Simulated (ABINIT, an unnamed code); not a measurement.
**A GW run on GeSe (Pnma) in ABINIT, with inputs changed**

Aim: change inputs of a GW run on GeSe (Pnma) and see what moves.

Calculated with ABINIT 10.8.3; PBE and many-body steps on it, plane waves.

The database entry behind the starting cell differs from later determinations by our own check (about 0.3 % short), so it need not match the best structure at ambient conditions.

## (1) The starting structure

It takes space group Pnma (No. 62, orthorhombic). Conventional cell: a = 10.790 Å, b = 3.820 Å, c = 4.380 Å, α = 90.00°, β = 90.00°, γ = 90.00°. Ge has 3 Se at 2.54 to 2.58 Å nearest. Se has 3 Ge at 2.54 to 2.58 Å nearest. Farther neighbours and most contacts between anions are not listed.

The cell and positions come from the Crystallography Open Database and are kept as given unless a step says otherwise.

## (2) Screening, 1×4×4 mesh, 138 bands, screening to 98 eV

This step: ABINIT 10.8.3; RPA screening on PBE, plane waves, norm-conserving pseudopotentials.

The RPA dielectric matrix is built and inverted for each q.

File run.abi:

```
acell 3*1.0 Angstrom
rprim 
  10.790000000000 0.000000000000 0.000000000000
  0.000000000000 3.820000000000 0.000000000000
  0.000000000000 0.000000000000 4.380000000000
ntypat 2
znucl 32 34
natom 8
typat 1 1 1 1 2 2 2 2
xred 
  0.121000000000 0.750000000000 0.894000000000
  0.621000000000 0.750000000000 0.606000000000
  0.379000000000 0.250000000000 0.394000000000
  0.879000000000 0.250000000000 0.106000000000
  0.852000000000 0.750000000000 0.497000000000
  0.352000000000 0.750000000000 0.003000000000
  0.648000000000 0.250000000000 0.997000000000
  0.148000000000 0.250000000000 0.503000000000
pp_dirpath "pseudos"
pseudos "Ge.upf, Se.upf"
ecut 56
ngkpt 1 4 4
nshiftk 1
shiftk 0 0 0
kptopt 1
chksymbreak 0
istwfk *1
occopt 1
irdwfk 1
optdriver 3
nband 138
ecuteps 3.6
inclvkb 2
awtr 1
symchi 1
indata_prefix "in"
outdata_prefix "out"
tmpdata_prefix "tmp"
```

Run with:

```sh
$ OMP_NUM_THREADS=1 mpirun -n 4 abinit run.abi > log
```

The log of the run:

```text
.Version 10.8.3 of ABINIT. v10.8.2 released Aug 2026.

 Symmetries : space group Pn m a (# 62); Bravais oP (primitive ortho.)
[... echo of the input left out ...]
== DATASET  1 ==================================================================
-   mpi_nproc: 4, omp_nthreads: 1 (-1 if OMP is not activated)

--- !DatasetInfo
iteration_state: {dtset: 1, }
dimensions: {natom: 8, nkpt: 9, mband: 138, nsppol: 1, nspinor: 1, nspden: 1, mpw: 24448, }
cutoff_energies: {ecut:  56.0, pawecutdg:  -1.0, }
electrons: {nelect:   1.84000000E+02, charge:   0.00000000E+00, occopt:   1.00000000E+00, tsmear:   1.00000000E-02, }

 SCREENING: Calculation of the susceptibility and dielectric matrices

 Based on a program developped by R.W. Godby, V. Olevano, G. Onida, and L. Reining.
 Incorporated in ABINIT by V. Olevano, G.-M. Rignanese, and M. Torrent.
.Using double precision arithmetic ; gwpc =  8

[... cell and pseudopotentials left out ...]
--------------------------------------------------------------------------------

 ==== K-mesh for the wavefunctions ====
 Number of points in the irreducible wedge :     9
[... list of points left out ...]
 Together with  8 symmetry operations and time-reversal symmetry
 yields    16 points in the full Brillouin Zone.

 ==== Q-mesh for the screening function ====
 Number of points in the irreducible wedge :     9
[... list of points left out ...]
 Together with  8 symmetry operations and time-reversal symmetry
 yields    16 points in the full Brillouin Zone.

 setmesh: FFT mesh size selected  =    90x   32x   36
          total number of points  =       103680

 vcoul_init : cutoff-mode = AUXILIARY_FUNCTION
 q-points for optical limit:   1
     1)      0.000010    0.000020    0.000030

- screening: taking advantage of time-reversal symmetry
- Maximum band index for partially occupied states nbvw = 92
- Remaining bands to be divided among processors   nbcw = 46
- Number of bands treated by each node ~11

 Number of electrons calculated from density =  184.0000; Expected =  184.0000
 average of density, n =  0.151030
 r_s =    1.1649
 omega_plasma =   37.4875 [eV]

 calculating chi0 at frequencies [eV] :
  1    0.000000E+00    0.000000E+00
  2    0.000000E+00    3.748752E+01

--------------------------------------------------------------------------------
  q-point number  1        q = ( 0.000000, 0.000000, 0.000000) [r.l.u.]
--------------------------------------------------------------------------------
[... chi0 elements left out ...]
 For q-point:  0.000010 0.000020 0.000030
  dielectric constant =  13.9692
  dielectric constant without local fields =  16.1850

  Average fulfillment of the sum rule on Im[epsilon] for q-point    1 :     16.02  [%]
[... wings left out ...]
  q-point number  2        q = ( 0.000000, 0.250000, 0.000000) [r.l.u.]
--------------------------------------------------------------------------------
[... chi0 elements left out ...]
  Average fulfillment of the sum rule on Im[epsilon] for q-point    2 :     17.65  [%]

 [... 7 further q-points ...]
```

The job ended after 6.5 min (4 MPI ranks of Arm Neoverse V2, shared host; peak memory 8.4 GiB).

Numbers from this step:

- ε∞ with local fields, on this mesh, along the program's q direction: 13.97
- the same without local fields: 16.18
- plasma frequency: 37.49 eV
- plane waves in the screening matrix: 397

Local fields lower ε∞ by 14 %. On a Γ-centred mesh this coarse the value itself is usually too large, while a short band sum pulls it down.

## (3) Base

The self-energy is evaluated for the states that the input lists, and the levels follow from it, in one-shot runs by the linearised quasiparticle equation.

This step: G0W0 on PBE, plane waves, norm-conserving pseudopotentials.

Edit run.abi of step 2 so:

```diff
@@ -29,8 +29,15 @@
 irdwfk 1
-optdriver 3
+optdriver 4
 nband 138
+gwcalctyp 0
+ecutsigx 56
+symsigma 1
+nkptgw 1
+kptgw 
+  0.0000000000 0.0000000000 0.0000000000
+bdgw 
+  91 94
 ecuteps 3.6
-inclvkb 2
-awtr 1
-symchi 1
+irdscr 1
+ppmodel 1
 indata_prefix "in"
```

The log of the run:

```text
.Version 10.8.3 of ABINIT. v10.8.2 released Aug 2026.

 Symmetries : space group Pn m a (# 62); Bravais oP (primitive ortho.)
[... echo of the input left out ...]
== DATASET  1 ==================================================================
-   mpi_nproc: 4, omp_nthreads: 1 (-1 if OMP is not activated)

--- !DatasetInfo
iteration_state: {dtset: 1, }
dimensions: {natom: 8, nkpt: 9, mband: 138, nsppol: 1, nspinor: 1, nspden: 1, mpw: 24448, }
cutoff_energies: {ecut:  56.0, pawecutdg:  -1.0, }
electrons: {nelect:   1.84000000E+02, charge:   0.00000000E+00, occopt:   1.00000000E+00, tsmear:   1.00000000E-02, }

 SIGMA: Calculation of the GW corrections

 Based on a program developped by R.W. Godby, V. Olevano, G. Onida, and L. Reining.
 Incorporated in ABINIT by V. Olevano, G.-M. Rignanese, and M. Torrent.
.Using double precision arithmetic ; gwpc =  8

[... cell and pseudopotentials left out ...]
--------------------------------------------------------------------------------

 ==== K-mesh for the wavefunctions ====
 Number of points in the irreducible wedge :     9
[... list of points left out ...]
 Together with  8 symmetry operations and time-reversal symmetry
 yields    16 points in the full Brillouin Zone.

 ==== Q-mesh for screening function ====
 Number of points in the irreducible wedge :     9
[... list of points left out ...]
 Together with  8 symmetry operations and time-reversal symmetry
 yields    16 points in the full Brillouin Zone.

 vcoul_init : cutoff-mode = AUXILIARY_FUNCTION
 q-points for optical limit:   1
     1)      0.000010    0.000020    0.000030
 setmesh: FFT mesh size selected  =   144x   50x   60
          total number of points  =       432000

 Number of electrons calculated from density =  184.0000; Expected =  184.0000
 average of density, n =  0.151030
 r_s =    1.1649
 omega_plasma =   37.4875 [eV]

 === KS Band Gaps ===
  >>>> For spin  1
   Minimum direct gap =   0.7378 [eV], located at k-point      :   0.0000  0.0000  0.0000
   Fundamental gap    =   0.7378 [eV], Top of valence bands at :   0.0000  0.0000  0.0000
                                       Bottom of conduction at :   0.0000  0.0000  0.0000
 SIGMA fundamental parameters:
 PLASMON POLE MODEL  1
 number of plane-waves for SigmaX                24355
 number of plane-waves for SigmaC and W            397
 number of plane-waves for wavefunctions         24355
 number of bands                                   138
 number of independent spin polarizations            1
 number of spinorial components                      1
 number of k-points in IBZ                           9
 number of q-points in IBZ                           9
 number of symmetry operations                       8
 number of k-points in BZ                           16
 number of q-points in BZ                           16
 number of frequencies for dSigma/dE                 9
 frequency step for dSigma/dE [eV]                0.25
 number of omega for Sigma on real axis              0
 max omega for Sigma on real axis  [eV]           0.00
 zcut for avoiding poles [eV]                     0.10

 EPSILON^-1 parameters (SCR file):
 dimension of the eps^-1 matrix on file            397
 dimension of the eps^-1 matrix used               397
 number of plane-waves for wavefunctions         24355
 number of bands                                   138
 number of q-points in IBZ                           9
 number of frequencies                               2
 number of real frequencies                          1
 number of imag frequencies                          1

 matrix elements of self-energy operator (all in [eV])

 Perturbative Calculation

--- !SelfEnergy_ee
iteration_state: {dtset: 1, }
kpoint     : [   0.000,    0.000,    0.000, ]
spin       : 1
KS_gap     :    0.738
QP_gap     :    1.078
Delta_QP_KS:    0.341
data: !SigmaeeData |
     Band     E0 <VxcDFT>   SigX SigC(E0)      Z dSigC/dE  Sig(E)    E-E0       E
       91   5.337 -13.588 -15.521   2.463   0.787  -0.270 -13.171   0.418   5.754
       92   6.069 -14.202 -15.764   2.264   0.791  -0.264 -13.646   0.556   6.625
       93   6.807 -11.481  -7.562  -2.797   0.799  -0.252 -10.584   0.897   7.703
       94   8.824 -11.341  -7.325  -2.829   0.805  -0.243 -10.385   0.956   9.780

== END DATASET(S) ==============================================================
================================================================================

 -outvars: echo values of variables after computation  --------
           etotal      0.0000000000E+00
            nband         138
             nkpt           9
          spgroup          62
 [... the other variables as echoed above ...]

 Calculation completed.
```

Elapsed: 19 s, on 4 MPI ranks; peak memory 7 GiB.

This step gave:

| Property | Result |
| --- | --- |
| G0W0 gap on the points computed | 1.078 eV |
| starting gap on the mesh | 0.7380 eV |
| k of the valence top | 0, 0, 0 |
| k of the conduction bottom | 0, 0, 0 |
| Z at the valence top | 0.791 |
| Z at the conduction bottom | 0.799 |
| least direct G0W0 gap on the computed points | 1.078 eV |

The gap on the mesh goes from 0.74 eV to 1.08 eV, a correction of +0.34 eV.

## (4) Smaller part of the screening matrix

Edit run.abi of step 3 so:

```diff
@@ -39,3 +39,3 @@
   91 94
-ecuteps 3.6
+ecuteps 1.8
 irdscr 1
```

The log of the run:

```text
.Version 10.8.3 of ABINIT. v10.8.2 released Aug 2026.

 Symmetries : space group Pn m a (# 62); Bravais oP (primitive ortho.)
[... echo of the input left out ...]
== DATASET  1 ==================================================================
-   mpi_nproc: 4, omp_nthreads: 1 (-1 if OMP is not activated)

--- !DatasetInfo
iteration_state: {dtset: 1, }
dimensions: {natom: 8, nkpt: 9, mband: 138, nsppol: 1, nspinor: 1, nspden: 1, mpw: 24448, }
cutoff_energies: {ecut:  56.0, pawecutdg:  -1.0, }
electrons: {nelect:   1.84000000E+02, charge:   0.00000000E+00, occopt:   1.00000000E+00, tsmear:   1.00000000E-02, }

 SIGMA: Calculation of the GW corrections

 Based on a program developped by R.W. Godby, V. Olevano, G. Onida, and L. Reining.
 Incorporated in ABINIT by V. Olevano, G.-M. Rignanese, and M. Torrent.
.Using double precision arithmetic ; gwpc =  8

[... cell and pseudopotentials left out ...]
--------------------------------------------------------------------------------

 ==== K-mesh for the wavefunctions ====
 Number of points in the irreducible wedge :     9
[... list of points left out ...]
 Together with  8 symmetry operations and time-reversal symmetry
 yields    16 points in the full Brillouin Zone.

 ==== Q-mesh for screening function ====
 Number of points in the irreducible wedge :     9
[... list of points left out ...]
 Together with  8 symmetry operations and time-reversal symmetry
 yields    16 points in the full Brillouin Zone.

 vcoul_init : cutoff-mode = AUXILIARY_FUNCTION
 q-points for optical limit:   1
     1)      0.000010    0.000020    0.000030
 setmesh: FFT mesh size selected  =   144x   50x   60
          total number of points  =       432000

 Number of electrons calculated from density =  184.0000; Expected =  184.0000
[...]
number of k-points in IBZ                           9
 number of q-points in IBZ                           9
 number of symmetry operations                       8
 number of k-points in BZ                           16
 number of q-points in BZ                           16
 number of frequencies for dSigma/dE                 9
 frequency step for dSigma/dE [eV]                0.25
 number of omega for Sigma on real axis              0
 max omega for Sigma on real axis  [eV]           0.00
 zcut for avoiding poles [eV]                     0.10

 EPSILON^-1 parameters (SCR file):
 dimension of the eps^-1 matrix on file            397
 dimension of the eps^-1 matrix used               137
 number of plane-waves for wavefunctions         24355
 number of bands                                   138
 number of q-points in IBZ                           9
 number of frequencies                               2
 number of real frequencies                          1
 number of imag frequencies                          1

 matrix elements of self-energy operator (all in [eV])

 Perturbative Calculation

--- !SelfEnergy_ee
iteration_state: {dtset: 1, }
kpoint     : [   0.000,    0.000,    0.000, ]
spin       : 1
KS_gap     :    0.738
QP_gap     :    1.050
Delta_QP_KS:    0.312
data: !SigmaeeData |
     Band     E0 <VxcDFT>   SigX SigC(E0)      Z dSigC/dE  Sig(E)    E-E0       E
       91   5.337 -13.588 -15.521   2.462   0.792  -0.263 -13.169   0.419   5.756
       92   6.069 -14.202 -15.764   2.276   0.795  -0.257 -13.633   0.569   6.637
       93   6.807 -11.481  -7.562  -2.820   0.801  -0.248 -10.600   0.881   7.687
       94   8.824 -11.341  -7.325  -2.858   0.807  -0.239 -10.406   0.935   9.759

== END DATASET(S) ==============================================================
================================================================================

 -outvars: echo values of variables after computation  --------
           etotal      0.0000000000E+00
            nband         138
             nkpt           9
          spgroup          62
 [... the other variables as echoed above ...]

 Calculation completed.
```

Run time: 13 s. Hardware: 4 MPI ranks; peak memory 6.8 GiB.

Numbers from this step:

| Property | Result |
| --- | --- |
| G0W0 gap on the points computed | 1.050 eV |
| starting gap on the mesh | 0.7380 eV |
| k of the valence top | 0, 0, 0 |
| k of the conduction bottom | 0, 0, 0 |
| Z at the valence top | 0.795 |
| Z at the conduction bottom | 0.801 |
| least direct G0W0 gap on the computed points | 1.050 eV |

## (5) Another k mesh than the file's

Edit run.abi of step 4 so:

```diff
@@ -21,3 +21,3 @@
 ecut 56
-ngkpt 1 4 4
+ngkpt 2 5 5
 nshiftk 1
@@ -39,3 +39,3 @@
   91 94
-ecuteps 1.8
+ecuteps 3.6
 irdscr 1
@@ -45 +45,2 @@
 tmpdata_prefix "tmp"
+gwmem 10
```

The log of the run:

```text
.Version 10.8.3 of ABINIT. v10.8.2 released Aug 2026.

 Symmetries : space group Pn m a (# 62); Bravais oP (primitive ortho.)
================================================================================
 Values of the parameters that define the memory need of the present run
     intxc =       0    ionmov =       0      iscf =       7    lmnmax =       6
     lnmax =       6     mgfft =     144  mpssoang =       3    mqgrid =    6869
     natom =       8  nloc_mem =       1    nspden =       1   nspinor =       1
    nsppol =       1      nsym =       8    n1xccc =    2501    ntypat =       2
    occopt =       1   xclevel =       2
-    mband =         138        mffmem =           1         mkmem =           5
       mpw =       24430          nfft =      432000          nkpt =          18
================================================================================
  Rough estimation (10% accuracy) of disk space for files :
================================================================================

--------------------------------------------------------------------------------
------------- Echo of variables that govern the present computation ------------
--------------------------------------------------------------------------------
 -outvars: echo values of preprocessed input variables --------
            acell      1.8897261259E+00  1.8897261259E+00  1.8897261259E+00 Bohr

             bdgw          91      94
      chksymbreak           0
             ecut      5.60000000E+01 Hartree
          ecuteps      3.60000000E+00 Hartree
         ecutsigx      5.60000000E+01 Hartree
          ecutwfn      5.60000000E+01 Hartree
-          fftalg         312
            gwmem          10
           irdscr           1
           irdwfk           1

[...]
.Using double precision arithmetic ; gwpc =  8

 Real(R)+Recip(G) space primitive vectors, cartesian coordinates (Bohr,Bohr^-1):
 R(1)= 20.3901449  0.0000000  0.0000000  G(1)=  0.0490433  0.0000000  0.0000000
 R(2)=  0.0000000  7.2187538  0.0000000  G(2)=  0.0000000  0.1385281  0.0000000
 R(3)=  0.0000000  0.0000000  8.2770004  G(3)=  0.0000000  0.0000000  0.1208167
 Unit cell volume ucvol=  1.2183036E+03 bohr^3
 Angles (23,13,12)=  9.00000000E+01  9.00000000E+01  9.00000000E+01 degrees

--- Pseudopotential description ------------------------------------------------
- Ge Generated using ONCVPSP code by D. R. Hamann
- 32.00000  22.00000  171031                  znucl, zion, pspdat
12 -101130 2 -1 1560                          pspcod,pspxc,lmax,lloc,mmax
     nproj     2     2     2
  pspatm : epsatm=   22.66992952
         --- l  ekb(1:nproj) -->
[...]
pspatm: atomic psp has been read  and splines computed

- Se Generated using ONCVPSP code by D. R. Hamann
- 34.00000  24.00000  171031                  znucl, zion, pspdat
12 -101130 2 -1 1214                          pspcod,pspxc,lmax,lloc,mmax
     nproj     2     2     2
  pspatm : epsatm=   25.39064422
         --- l  ekb(1:nproj) -->
[...]
1   -7.179526   -2.430107
             2  -10.025082   -4.447563
 pspatm: atomic psp has been read  and splines computed

   3.53725823E+04                                ecore*ucvol(ha*bohr**3)
--------------------------------------------------------------------------------

--- !ERROR
message: |
    Cannot continue, basic dimensions/parameters reported in the header do not agree with input file.
    Check consistency between the content of the WFK external file and the input file.

--- !ERROR
message: |
    Cannot continue, basic dimensions/parameters reported in the header do not agree with input file.
    Check consistency between the content of the WFK external file and the input file.

--- from the log ---
Cannot continue, basic dimensions/parameters reported in the header do not agree with input file.
    Check consistency between the content of the WFK external file and the input file.
```

Run time: 3.6 s. Hardware: 4 MPI ranks; peak memory 0.19 GiB.

The run stopped with an error after 3.6 s.

The program's words: Cannot continue, basic dimensions/parameters reported in the header do not agree with input file. Check consistency between the content of the WFK external file and the input file.

The fault put into this input: another k mesh than the file's.

## (6) Side by side

Times are wall times on 4 MPI ranks of Arm Neoverse V2, shared host, good to a factor of about two. A run's time includes the screening step that it read.

```
                                 run   mesh  bands  screening cutoff (eV)  DFT gap (eV)  gap on the mesh (eV)  direct (eV)  ε∞ used     time
                                base  1×4×4    138                     98         0.738                 1.078        1.078    13.97  6.8 min
smaller part of the screening matrix  1×4×4    138                     49         0.738                 1.050        1.050    13.97  6.7 min
```

## (7) What came out

| Item | Value |
| --- | --- |
| base | 1.078 eV |
| smaller part of the screening matrix | 1.050 eV |
| known limits | not at the basis limit; no spin-orbit coupling; coarse k mesh |

What this shows: Smaller part of the screening matrix: −0.028 eV against base (keys changed: ecuteps). Bands and cutoff are finite, so the gap is not at the basis limit. The miss can reach some tenths of an eV and take either sign; the mesh is an error of its own. In the G0W0 runs levels were corrected at 1 k point alone, so a gap called «on the mesh» is the least over those, and an edge elsewhere would be missed. A denser mesh or path gives a starting gap of 0.64 eV: the GW mesh misses a band edge, so its gaps are not the fundamental one. The 1×4×4 mesh is coarse for this cell, which bears on the long-range parts of exchange and screening. The many-body steps are scalar-relativistic: spin-orbit coupling is not in them.

[Paths, hosts, dates, memory and timing lines, banners, echoed tables and standing remarks are left out of the program output.]

[Logs are printed without paths, hosts, clocks, repeated set-up lines and the standing remarks that a program may print on its own settings, such as how far it seeks lower states.]

[Runs of the session that timed out or met a known fault of the program may be left out.]

[Hosts, paths, dates, database ids (printed as entryN), source tags and the programs' standing remarks are cut or masked in the printed files.]

[G0W0 gaps are taken among the corrected bands and points alone; a level outside them can change the order at an edge.]

[Where the unnamed code stands beside ABINIT at settings called matched, ABINIT's density can come from a denser mesh and the files from another edition; pairs whose starting gaps differed by over 0.03 eV were left out, so agreement reads better than it is.]
